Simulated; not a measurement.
# RbH (Fm-3m): phonons and vibrational spectra, part 2 of 2

Task: relax RbH (Fm-3m), then find its harmonic phonons.

DFT LDA, scalar-relativistic, plane waves, PAW; PAW set soft_1.

So far. Step 4 (Tight relaxation): The forces vanish by symmetry and the pressure is -0.010 GPa, within the tolerances set. The cell now holds 24.24 Å³/atom. Step 5 (Zone-centre response): Before it was imposed, the acoustic sum rule was missed by 8.6e-4 eV/Å² and the charge sum rule by 0.0011 e. Small misses are needed for a sound result but don't prove that mesh and cutoff are converged. The lowest optical mode is real, 481 cm⁻¹. The relaxed cell has a = 5.788 Å (conventional setting).

The database entry behind the starting cell differs from later determinations by our own check (0.1 to 0.3 % short, probably kX units), so it need not match the best structure at ambient conditions.

### Step 6. The dispersion (continued)

Harmonic thermodynamic functions per atom, from the density of states. Interpolated from a 4×4×4 q mesh. Thermodynamic functions, by row:

```
T (K)  F_vib (meV/atom)  S (J/mol-atom/K)  C_V (J/mol-atom/K)
    0             61.35                 0                   0
   50             60.07             6.904               9.351
  100             54.42             14.32               11.79
  200             34.45             23.59                15.6
  300              6.24             30.61               18.99
  400            -28.56             36.37               21.04
  500            -68.84             41.21               22.24
  600            -113.7             45.34               22.98
  700            -162.6             48.92               23.46
  800              -215             52.07               23.79
  900            -270.4             54.89               24.02
 1000            -328.7             57.43               24.19
```

Harmonic mean-square displacement, third of the trace. Interpolated from a 4×4×4 q mesh. Mean square displacements, by row:

```
T (K)  Rb1 U_eq (Å²)  H2 U_eq (Å²)
    0         0.0033       0.02938
  100        0.00928       0.03186
  300         0.0266       0.04219
  600        0.05296       0.06717
```

Symmetry leaves 8 wavevectors to solve. The lowest mode among them, the acoustic zeros apart, lies at q = (0, 0.25, 0.25) and is real, 38.3 cm⁻¹.

### Step 7. Finite displacements in a supercell

Finite displacements in a 2×2×2 supercell give force constants from forces alone. They are exact at the wavevectors that the supercell holds, where they check the linear-response result.

Contents of input.yaml:

```yaml
crystal:
  lattice:
    - [0.0, 2.8939087476, 2.8939087476]
    - [2.8939087476, 0.0, 2.8939087476]
    - [2.8939087476, 2.8939087476, 0.0]
  atoms:
    - { symbol: Rb, position: [0.0, 0.0, 0.0] }
    - { symbol: H, position: [0.5, 0.5, 0.5] }
kpoints:
  mp_grid: { grid: [8, 8, 8] }
hamiltonian:
  xc: lda
  pseudopotentials: { kind: paw, paw: { folder: soft_1 }, xc_functional: pbe }
scf:
  occupations: { method: fixed }
output:
  eigenvalues: true
phonons:
  method: fd
  supercell: [2, 2, 2]
  temperatures: { t_max: 1000, t_step: 50 }
  qpath:
    path:
      - [[0.0, 0.0, 0.0], [0.5, 0.0, 0.5], [0.625, 0.25, 0.625]]
      - [[0.375, 0.375, 0.75], [0.0, 0.0, 0.0], [0.5, 0.5, 0.5], [0.5, 0.25, 0.75], [0.5, 0.0, 0.5]]
    npoints: 10
  non_analytic_term:
    high_frequency_dielectric_tensor: [[3.1368, 0.0, 0.0], [0.0, 3.1368, 0.0], [0.0, 0.0, 3.1368]]
    born_effective_charges:
      - { species: Rb, tensor: [[1.0316, 0.0, 0.0], [0.0, 1.0316, 0.0], [0.0, 0.0, 1.0316]] }
      - { species: H, tensor: [[-1.0316, 0.0, 0.0], [0.0, -1.0316, 0.0], [0.0, 0.0, -1.0316]] }
    source: "zone-centre run at this cell"
```

The run is started by

```sh
dft run input.yaml --threads 4 --pin off --max-ram 10240MiB --backend cpu --events-out ev --progress --plain --runs-dir out
```

Elapsed: 10 s, on 4 threads of Arm Neoverse V1, shared host; peak memory 0.79 GiB.

Numbers from this step:

| Quantity | Value |
| --- | --- |
| atoms in the supercell | 16 |
| sum-rule residual before enforcement | 2.13e-5 eV/Å² |

Interpolated from a 2×2×2 supercell, rough between the solved points, with the LO-TO term (at Γ the limit along the path; where Γ stands inside the path, tables give the limit on arrival). Phonon branches along the path, in cm⁻¹:

```
    point  branch 1  branch 2  branch 3  branch 4  branch 5  branch 6
        Γ         0         0         0       481       481       760
  halfway        38        38        78       529       529       708
        X        51        51        92       526       526       609
  halfway        53        59        90       528       547       608
        U        56        74        83       532       598       603
jump to K        56        74        83       532       598       603
  halfway        47        52        75       519       553       735
        Γ         0         0         0       481       481       760
  halfway        43        43        67       520       520       759
        L        57        57        95       556       556       758
  halfway        59        67        88       545       573       687
        W        67        75        75       564       585       585
  halfway        60        60        88       545       547       605
        X        51        51        92       526       526       609
```

Tetrahedra on a 18×18×18 mesh, mean over bins of 10 cm-1. Interpolated from a 2×2×2 supercell, rough between the solved points. Table of phonon density of states by wavenumber; read off at these points:

wavenumber (cm⁻¹), phonon density of states (1/cm⁻¹/cell) and a bar:
```
        5     0.0001 
       35     0.0120 ####
       55     0.0958 ##############################
       85     0.0682 #####################
      105     0.0000 
      135     0.0000 
      165     0.0000 
      185     0.0000 
      215     0.0000 
      245     0.0000 
      265     0.0000 
      295     0.0000 
      315     0.0000 
      345     0.0000 
      375     0.0000 
      395     0.0000 
      425     0.0000 
      455     0.0000 
      475     0.0000 
      505     0.0049 ##
      525     0.0157 #####
      535     0.0521 ################
      555     0.0224 #######
      585     0.0106 ###
      605     0.0047 #
      635     0.0050 ##
      665     0.0054 ##
      685     0.0058 ##
      715     0.0067 ##
      735     0.0078 ##
      765     0.0000
```

At Γ the two methods differ by at most 0.0 cm⁻¹.

### Step 8. Results

| Property | Result |
| --- | --- |
| space group after relaxation (within 0.01 Å) | Fm-3m |
| volume per atom | 24.2 Å³ |
| gap on the k-mesh | 2.43 eV |
| highest optical mode at the zone centre (no LO-TO term) | 481 cm⁻¹ |
| top of the zone-centre spectrum with the field | 760 cm⁻¹ |
| lowest optical zone-centre mode | 481 cm⁻¹ |
| mean high-frequency dielectric constant | 3.14 |
| mean static dielectric constant | 7.82 |
| largest Born charge (third of the trace) | 1.03 e |
| lowest mode on the q mesh (acoustic modes at Γ apart) | 38.3 cm⁻¹ |
| highest frequency on the path or at a solved wavevector | 760 cm⁻¹ |
| zero-point energy per atom | 61.4 meV |
| heat capacity at 300 K | 19.0 J/(mol atoms K) |
| vibrational entropy at 300 K | 30.6 J/(mol atoms K) |
| Debye temperature (second moment) | 793 K |
| imaginary modes on the 4×4×4 q mesh | none |

In words: The structure is a minimum as far as tested: no mode is imaginary at the 8 irreducible wavevectors of the 4×4×4 mesh, and the softest away from the acoustic zeros lies at 38 cm⁻¹. Without the field, the optical modes at Γ form one degenerate level at 481 cm⁻¹. The highest mode in this list at Γ, 481.3 cm⁻¹, is mostly motion of H (99 % of the kinetic energy). With the macroscopic field of the longitudinal modes the top of the zone-centre spectrum lies at 760 cm⁻¹, against 481 cm⁻¹ without it. Lattice motion raises the mean dielectric constant from 3.137 to 7.817. The strongest infrared line is at 481 cm⁻¹. On the path and the mesh, the widest gap between branches runs from 95 to 481 cm⁻¹. Finite displacements and linear response differ by 0.0 cm⁻¹ in the highest zone-centre mode. The PAW files were made for PBE and serve the other functionals too. These are harmonic frequencies at zero temperature: anharmonic shifts, linewidths and thermal expansion are left out.

[Logs are printed without paths, hosts, clocks, repeated set-up lines and the standing remarks that a program may print on its own settings, such as how far it seeks lower states.]

[Hosts, paths, dates, database ids (printed as entryN), source tags and the programs' standing remarks are cut or masked in the printed files.]
